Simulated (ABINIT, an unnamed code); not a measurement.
## Al2O3 (R-3): G0W0 on several meshes in ABINIT

Wanted: mesh dependence and cost of G0W0 for Al2O3 (R-3).

Main program and level: ABINIT 10.8.3; LDA and many-body steps on it, plane waves.

## Step 1: Set-up

Symmetry: R-3, No. 148, trigonal system. The conventional cell has a = 4.798 Å, b = 4.798 Å, c = 13.388 Å, α = 90.00°, β = 90.00°, γ = 120.00°. Nearest to Al lie 6 O at 1.91 Å. Nearest to Al lie 6 O at 1.92 Å. Nearest to Al lie 6 O at 1.83 to 2.00 Å. Nearest to O lie 4 Al at 1.83 to 2.00 Å. Farther neighbours and most contacts between anions are not listed.

The cell and positions are those that the Materials Project relaxed with its own functionals (PBE, PBE+U or r2SCAN), kept fixed. This is not the form that Al2O3 usually takes at ambient conditions.

## Step 2: Empty states on the mesh, 2×2×2 mesh, 184 bands

This step: ABINIT 10.8.3; DFT, LDA, plane waves, norm-conserving pseudopotentials.

The sums over transitions need many empty states on a uniform mesh; this step solves for them.

run.abi

```
acell 3*1.0 Angstrom
rprim 
  2.398800013908 1.384947833785 4.462708699993
  -2.398800013908 1.384947833785 4.462708699993
  0.000000000000 -2.769895667501 4.462708700014
ntypat 2
znucl 13 8
natom 10
typat 1 1 1 1 2 2 2 2 2 2
xred 
  0.000000000000 0.000000000000 0.000000000000
  0.500000000000 0.500000000000 0.500000000000
  0.693198150000 0.693198150000 0.693198150000
  0.306801850000 0.306801850000 0.306801850000
  0.396037710000 0.107972520000 0.720361470000
  0.892027480000 0.279638530000 0.603962290000
  0.279638530000 0.603962290000 0.892027480000
  0.720361470000 0.396037710000 0.107972520000
  0.107972520000 0.720361470000 0.396037710000
  0.603962290000 0.892027480000 0.279638530000
pp_dirpath "pseudos"
pseudos "Al.upf, O.upf"
ecut 36
ngkpt 2 2 2
nshiftk 1
shiftk 0 0 0
kptopt 1
chksymbreak 0
iscf -2
irdden 1
istwfk *1
nband 184
nbdbuf 16
tolwfr 1e-09
nstep 60
prtvol 0
indata_prefix "in"
outdata_prefix "out"
tmpdata_prefix "tmp"
```

Started as:

```bash
OMP_NUM_THREADS=1 mpirun -n 4 abinit run.abi > log
```

Numbers of over 12 decimals in the logs are rounded to 6 here.

Log:

```text
.Version 10.8.3 of ABINIT. v10.8.2 released Aug 2026.

 Symmetries : space group R-3 (#148); Bravais hR (rhombohedral)
[... echo of the input left out ...]
== DATASET  1 ==================================================================
-   mpi_nproc: 4, omp_nthreads: 1 (-1 if OMP is not activated)

--- !DatasetInfo
iteration_state: {dtset: 1, }
dimensions: {natom: 10, nkpt: 4, mband: 184, nsppol: 1, nspinor: 1, nspden: 1, mpw: 6226, }
cutoff_energies: {ecut:  36.0, pawecutdg:  -1.0, }
[...]
2.82871    2.84113    2.87649    2.88086    2.88086    2.91569    2.91569    2.93140
   2.94415    2.94416    2.94694    2.94794    2.94795    2.96529    2.97415    3.01695
 prteigrs : prtvol=0 or 1, do not print more k-points.

== END DATASET(S) ==============================================================
================================================================================

 -outvars: echo values of variables after computation  --------
            nband         184
             nkpt           4
          spgroup         148
 [... the other variables as echoed above ...]

 Calculation completed.
```

Wall time 53 s (4 MPI ranks of Arm Neoverse V1, shared host); peak memory 0.46 GiB.

Numbers from this step:

```
gap                                                           : 6.045 eV
k of the valence top                                          : 0, 0, 0
k of the conduction bottom                                    : 0, 0, 0
least direct gap                                              : 6.045 eV
k points computed                                             : 4
lowest point of the top converged band, above the valence top : 70.5782 eV
```

On this mesh the gap is 6.045 eV.

The density comes from a self-consistent run that is not shown.

## Step 3: Screening, 2×2×2 mesh, 82 bands, screening to 114.3 eV

The RPA dielectric matrix is built and inverted for each q.

This step: RPA screening on LDA, plane waves, norm-conserving pseudopotentials.

Edit run.abi of step 2 so:

```diff
@@ -28,10 +28,11 @@
 chksymbreak 0
-iscf -2
-irdden 1
 istwfk *1
-nband 184
-nbdbuf 16
-tolwfr 1e-09
-nstep 60
-prtvol 0
+occopt 1
+irdwfk 1
+optdriver 3
+nband 82
+ecuteps 4.2
+inclvkb 2
+awtr 1
+symchi 1
 indata_prefix "in"
```

Log:

```text
.Version 10.8.3 of ABINIT. v10.8.2 released Aug 2026.

 Symmetries : space group R-3 (#148); Bravais hR (rhombohedral)
[... echo of the input left out ...]
== DATASET  1 ==================================================================
-   mpi_nproc: 4, omp_nthreads: 1 (-1 if OMP is not activated)

--- !DatasetInfo
iteration_state: {dtset: 1, }
dimensions: {natom: 10, nkpt: 4, mband: 82, nsppol: 1, nspinor: 1, nspden: 1, mpw: 6226, }
cutoff_energies: {ecut:  36.0, pawecutdg:  -1.0, }
electrons: {nelect:   4.80000000E+01, charge:   0.00000000E+00, occopt:   1.00000000E+00, tsmear:   1.00000000E-02, }

 SCREENING: Calculation of the susceptibility and dielectric matrices

 Based on a program developped by R.W. Godby, V. Olevano, G. Onida, and L. Reining.
 Incorporated in ABINIT by V. Olevano, G.-M. Rignanese, and M. Torrent.
.Using double precision arithmetic ; gwpc =  8

[... cell and pseudopotentials left out ...]
--------------------------------------------------------------------------------

 ==== K-mesh for the wavefunctions ====
 Number of points in the irreducible wedge :     4
[... list of points left out ...]
 Together with  6 symmetry operations and time-reversal symmetry
 yields     8 points in the full Brillouin Zone.

 ==== Q-mesh for the screening function ====
 Number of points in the irreducible wedge :     4
[... list of points left out ...]
 Together with  6 symmetry operations and time-reversal symmetry
 yields     8 points in the full Brillouin Zone.

 setmesh: FFT mesh size selected  =    36x   36x   36
          total number of points  =        46656

 vcoul_init : cutoff-mode = AUXILIARY_FUNCTION
 q-points for optical limit:   1
     1)      0.000010    0.000020    0.000030

- screening: taking advantage of time-reversal symmetry
- Maximum band index for partially occupied states nbvw = 24
- Remaining bands to be divided among processors   nbcw = 58
- Number of bands treated by each node ~14

 Number of electrons calculated from density =   48.0000; Expected =   48.0000
 average of density, n =  0.079959
 r_s =    1.4400
 omega_plasma =   27.2765 [eV]

 calculating chi0 at frequencies [eV] :
  1    0.000000E+00    0.000000E+00
  2    0.000000E+00    2.727654E+01

--------------------------------------------------------------------------------
  q-point number  1        q = ( 0.000000, 0.000000, 0.000000) [r.l.u.]
--------------------------------------------------------------------------------
[... chi0 elements left out ...]
 For q-point:  0.000010 0.000020 0.000030
  dielectric constant =   3.0258
  dielectric constant without local fields =   3.2520

  Average fulfillment of the sum rule on Im[epsilon] for q-point    1 :     39.13  [%]
[... wings left out ...]
  q-point number  2        q = ( 0.500000, 0.000000, 0.000000) [r.l.u.]
--------------------------------------------------------------------------------
[... chi0 elements left out ...]
  Average fulfillment of the sum rule on Im[epsilon] for q-point    2 :     47.37  [%]

 [... 2 further q-points ...]
```

The job ended after 19 s (4 MPI ranks; peak memory 1.1 GiB).

This step gave:

```
ε∞ with local fields, on this mesh, along the program's q direction : 3.026
the same without local fields                                       : 3.252
plasma frequency                                                    : 27.28 eV
plane waves in the screening matrix                                 : 253
```

Local fields lower ε∞ by 7 %. On a Γ-centred mesh this coarse the value itself is usually too large, while a short band sum pulls it down.

## Step 4: 2×2×2

The self-energy is evaluated for the states that the input lists, and the levels follow from it, in one-shot runs by the linearised quasiparticle equation.

This step: G0W0 on LDA, plane waves, norm-conserving pseudopotentials.

Edit run.abi of step 3 so:

```diff
@@ -31,8 +31,15 @@
 irdwfk 1
-optdriver 3
+optdriver 4
 nband 82
+gwcalctyp 0
+ecutsigx 36
+symsigma 1
+nkptgw 1
+kptgw 
+  0.0000000000 0.0000000000 0.0000000000
+bdgw 
+  23 26
 ecuteps 4.2
-inclvkb 2
-awtr 1
-symchi 1
+irdscr 1
+ppmodel 1
 indata_prefix "in"
```

Log:

```text
.Version 10.8.3 of ABINIT. v10.8.2 released Aug 2026.

 Symmetries : space group R-3 (#148); Bravais hR (rhombohedral)
[... echo of the input left out ...]
== DATASET  1 ==================================================================
-   mpi_nproc: 4, omp_nthreads: 1 (-1 if OMP is not activated)

--- !DatasetInfo
iteration_state: {dtset: 1, }
dimensions: {natom: 10, nkpt: 4, mband: 82, nsppol: 1, nspinor: 1, nspden: 1, mpw: 6226, }
cutoff_energies: {ecut:  36.0, pawecutdg:  -1.0, }
electrons: {nelect:   4.80000000E+01, charge:   0.00000000E+00, occopt:   1.00000000E+00, tsmear:   1.00000000E-02, }

 SIGMA: Calculation of the GW corrections

 Based on a program developped by R.W. Godby, V. Olevano, G. Onida, and L. Reining.
 Incorporated in ABINIT by V. Olevano, G.-M. Rignanese, and M. Torrent.
.Using double precision arithmetic ; gwpc =  8

[... cell and pseudopotentials left out ...]
--------------------------------------------------------------------------------

 ==== K-mesh for the wavefunctions ====
 Number of points in the irreducible wedge :     4
[... list of points left out ...]
 Together with  6 symmetry operations and time-reversal symmetry
 yields     8 points in the full Brillouin Zone.

 ==== Q-mesh for screening function ====
 Number of points in the irreducible wedge :     4
[... list of points left out ...]
 Together with  6 symmetry operations and time-reversal symmetry
 yields     8 points in the full Brillouin Zone.

 vcoul_init : cutoff-mode = AUXILIARY_FUNCTION
 q-points for optical limit:   1
     1)      0.000010    0.000020    0.000030
 setmesh: FFT mesh size selected  =    54x   54x   54
          total number of points  =       157464

 Number of electrons calculated from density =   48.0000; Expected =   48.0000
 average of density, n =  0.079959
 r_s =    1.4400
 omega_plasma =   27.2765 [eV]

 === KS Band Gaps ===
  >>>> For spin  1
   Minimum direct gap =   6.0449 [eV], located at k-point      :   0.0000  0.0000  0.0000
   Fundamental gap    =   6.0449 [eV], Top of valence bands at :   0.0000  0.0000  0.0000
                                       Bottom of conduction at :   0.0000  0.0000  0.0000
 SIGMA fundamental parameters:
 PLASMON POLE MODEL  1
 number of plane-waves for SigmaX                 6209
 number of plane-waves for SigmaC and W            253
 number of plane-waves for wavefunctions          6209
 number of bands                                    82
 number of independent spin polarizations            1
 number of spinorial components                      1
 number of k-points in IBZ                           4
 number of q-points in IBZ                           4
 number of symmetry operations                       6
 number of k-points in BZ                            8
 number of q-points in BZ                            8
 number of frequencies for dSigma/dE                 9
 frequency step for dSigma/dE [eV]                0.25
 number of omega for Sigma on real axis              0
 max omega for Sigma on real axis  [eV]           0.00
 zcut for avoiding poles [eV]                     0.10

 EPSILON^-1 parameters (SCR file):
 dimension of the eps^-1 matrix on file            253
 dimension of the eps^-1 matrix used               253
 number of plane-waves for wavefunctions          6209
 number of bands                                    82
 number of q-points in IBZ                           4
 number of frequencies                               2
 number of real frequencies                          1
 number of imag frequencies                          1

 matrix elements of self-energy operator (all in [eV])

 Perturbative Calculation

--- !SelfEnergy_ee
iteration_state: {dtset: 1, }
kpoint     : [   0.000,    0.000,    0.000, ]
spin       : 1
KS_gap     :    6.045
QP_gap     :    8.493
Delta_QP_KS:    2.448
data: !SigmaeeData |
     Band     E0 <VxcDFT>   SigX SigC(E0)      Z dSigC/dE  Sig(E)    E-E0       E
       23   4.754 -20.034 -25.114   4.451   0.821  -0.218 -20.550  -0.517   4.238
       24   4.754 -20.034 -25.114   4.451   0.821  -0.218 -20.550  -0.517   4.238
       25  10.799 -13.603  -8.392  -2.965   0.860  -0.163 -11.672   1.932  12.731
       26  13.646 -11.983  -6.257  -3.241   0.864  -0.157  -9.835   2.148  15.794

== END DATASET(S) ==============================================================
================================================================================

 -outvars: echo values of variables after computation  --------
           etotal      0.0000000000E+00
            nband          82
             nkpt           4
          spgroup         148
 [... the other variables as echoed above ...]

 Calculation completed.
```

Elapsed: 3.6 s, on 4 MPI ranks; peak memory 0.66 GiB; 14 s of CPU time.

This step gave:

```yaml
g0w0_gap_on_the_points_computed: 8.493 eV
starting_gap_on_the_mesh: 6.045 eV
k_of_the_valence_top: 0, 0, 0
k_of_the_conduction_bottom: 0, 0, 0
z_at_the_valence_top: 0.821
z_at_the_conduction_bottom: 0.86
least_direct_g0w0_gap_on_the_computed_points: 8.493 eV
```

The gap on the mesh goes from 6.04 eV to 8.49 eV, a correction of +2.45 eV.

## Step 5: Empty states on the mesh, 4×4×4 mesh, 90 bands

This step: DFT, LDA, plane waves, norm-conserving pseudopotentials.

Edit run.abi of step 4 so:

```diff
@@ -23,3 +23,3 @@
 ecut 36
-ngkpt 2 2 2
+ngkpt 4 4 4
 nshiftk 1
@@ -28,18 +28,10 @@
 chksymbreak 0
+iscf -2
+irdden 1
 istwfk *1
-occopt 1
-irdwfk 1
-optdriver 4
-nband 82
-gwcalctyp 0
-ecutsigx 36
-symsigma 1
-nkptgw 1
-kptgw 
-  0.0000000000 0.0000000000 0.0000000000
-bdgw 
-  23 26
-ecuteps 4.2
-irdscr 1
-ppmodel 1
+nband 90
+nbdbuf 8
+tolwfr 1e-09
+nstep 60
+prtvol 0
 indata_prefix "in"
```

Log:

```text
.Version 10.8.3 of ABINIT. v10.8.2 released Aug 2026.

 Symmetries : space group R-3 (#148); Bravais hR (rhombohedral)
[... echo of the input left out ...]
== DATASET  1 ==================================================================
-   mpi_nproc: 4, omp_nthreads: 1 (-1 if OMP is not activated)

--- !DatasetInfo
iteration_state: {dtset: 1, }
dimensions: {natom: 10, nkpt: 14, mband: 90, nsppol: 1, nspinor: 1, nspden: 1, mpw: 6226, }
cutoff_energies: {ecut:  36.0, pawecutdg:  -1.0, }
[...]
1.39360    1.42406    1.45605    1.49644    1.49644    1.51984    1.53302    1.55261
   1.55261    1.56839    1.56839    1.62359    1.64654    1.64654    1.66326    1.67692
   1.70934    1.71473
 prteigrs : prtvol=0 or 1, do not print more k-points.

== END DATASET(S) ==============================================================
================================================================================

 -outvars: echo values of variables after computation  --------
            nband          90
             nkpt          14
          spgroup         148
 [... the other variables as echoed above ...]

 Calculation completed.
```

Elapsed: 74 s, on 4 MPI ranks; peak memory 0.47 GiB.

This step gave:

| Property | Result |
| --- | --- |
| gap | 6.033 eV |
| k of the valence top | 0.25, 0.25, 0.25 |
| k of the conduction bottom | 0, 0, 0 |
| least direct gap | 6.045 eV |
| k points computed | 14 |
| lowest point of the top converged band, above the valence top | 36.46 eV |

On this mesh the gap is 6.033 eV.

## Step 6: Screening, 4×4×4 mesh, 82 bands, screening to 114.3 eV

This step: RPA screening on LDA, plane waves, norm-conserving pseudopotentials.

Edit run.abi of step 5 so:

```diff
@@ -28,10 +28,11 @@
 chksymbreak 0
-iscf -2
-irdden 1
 istwfk *1
-nband 90
-nbdbuf 8
-tolwfr 1e-09
-nstep 60
-prtvol 0
+occopt 1
+irdwfk 1
+optdriver 3
+nband 82
+ecuteps 4.2
+inclvkb 2
+awtr 1
+symchi 1
 indata_prefix "in"
```

Log:

```text
.Version 10.8.3 of ABINIT. v10.8.2 released Aug 2026.

 Symmetries : space group R-3 (#148); Bravais hR (rhombohedral)
[... echo of the input left out ...]
== DATASET  1 ==================================================================
-   mpi_nproc: 4, omp_nthreads: 1 (-1 if OMP is not activated)

--- !DatasetInfo
iteration_state: {dtset: 1, }
dimensions: {natom: 10, nkpt: 14, mband: 82, nsppol: 1, nspinor: 1, nspden: 1, mpw: 6226, }
cutoff_energies: {ecut:  36.0, pawecutdg:  -1.0, }
electrons: {nelect:   4.80000000E+01, charge:   0.00000000E+00, occopt:   1.00000000E+00, tsmear:   1.00000000E-02, }

 SCREENING: Calculation of the susceptibility and dielectric matrices

 Based on a program developped by R.W. Godby, V. Olevano, G. Onida, and L. Reining.
 Incorporated in ABINIT by V. Olevano, G.-M. Rignanese, and M. Torrent.
.Using double precision arithmetic ; gwpc =  8

[... cell and pseudopotentials left out ...]
--------------------------------------------------------------------------------

 ==== K-mesh for the wavefunctions ====
 Number of points in the irreducible wedge :    14
[... list of points left out ...]
 Together with  6 symmetry operations and time-reversal symmetry
 yields    64 points in the full Brillouin Zone.

 ==== Q-mesh for the screening function ====
 Number of points in the irreducible wedge :    14
[... list of points left out ...]
 Together with  6 symmetry operations and time-reversal symmetry
 yields    64 points in the full Brillouin Zone.

 setmesh: FFT mesh size selected  =    36x   36x   36
          total number of points  =        46656

 vcoul_init : cutoff-mode = AUXILIARY_FUNCTION
 q-points for optical limit:   1
     1)      0.000010    0.000020    0.000030

- screening: taking advantage of time-reversal symmetry
- Maximum band index for partially occupied states nbvw = 24
- Remaining bands to be divided among processors   nbcw = 58
- Number of bands treated by each node ~14

 Number of electrons calculated from density =   48.0000; Expected =   48.0000
 average of density, n =  0.079959
 r_s =    1.4400
 omega_plasma =   27.2765 [eV]

 calculating chi0 at frequencies [eV] :
  1    0.000000E+00    0.000000E+00
  2    0.000000E+00    2.727654E+01

--------------------------------------------------------------------------------
  q-point number  1        q = ( 0.000000, 0.000000, 0.000000) [r.l.u.]
--------------------------------------------------------------------------------
[... chi0 elements left out ...]
 For q-point:  0.000010 0.000020 0.000030
  dielectric constant =   2.9686
  dielectric constant without local fields =   3.1941

  Average fulfillment of the sum rule on Im[epsilon] for q-point    1 :     39.30  [%]
[... wings left out ...]
  q-point number  2        q = ( 0.250000, 0.000000, 0.000000) [r.l.u.]
--------------------------------------------------------------------------------
[... chi0 elements left out ...]
  Average fulfillment of the sum rule on Im[epsilon] for q-point    2 :     54.19  [%]

 [... 12 further q-points ...]
```

Elapsed: 3.9 min, on 4 MPI ranks; peak memory 2.3 GiB; 16 min of CPU time.

Numbers from this step:

```
ε∞ with local fields, on this mesh, along the program's q direction : 2.969
the same without local fields                                       : 3.194
plasma frequency                                                    : 27.28 eV
plane waves in the screening matrix                                 : 253
```

(Part 1 of 2 ends here.)

[Paths, hosts, dates, memory and timing lines, banners, echoed tables and standing remarks are left out of the program output.]

[Logs are printed without paths, hosts, clocks, repeated set-up lines and the standing remarks that a program may print on its own settings, such as how far it seeks lower states.]

[Runs of the session that timed out or met a known fault of the program may be left out.]

[Hosts, paths, dates, database ids (printed as entryN), source tags and the programs' standing remarks are cut or masked in the printed files.]

[G0W0 gaps are taken among the corrected bands and points alone; a level outside them can change the order at an edge.]

[Where the unnamed code stands beside ABINIT at settings called matched, ABINIT's density can come from a denser mesh and the files from another edition; pairs whose starting gaps differed by over 0.03 eV were left out, so agreement reads better than it is.]
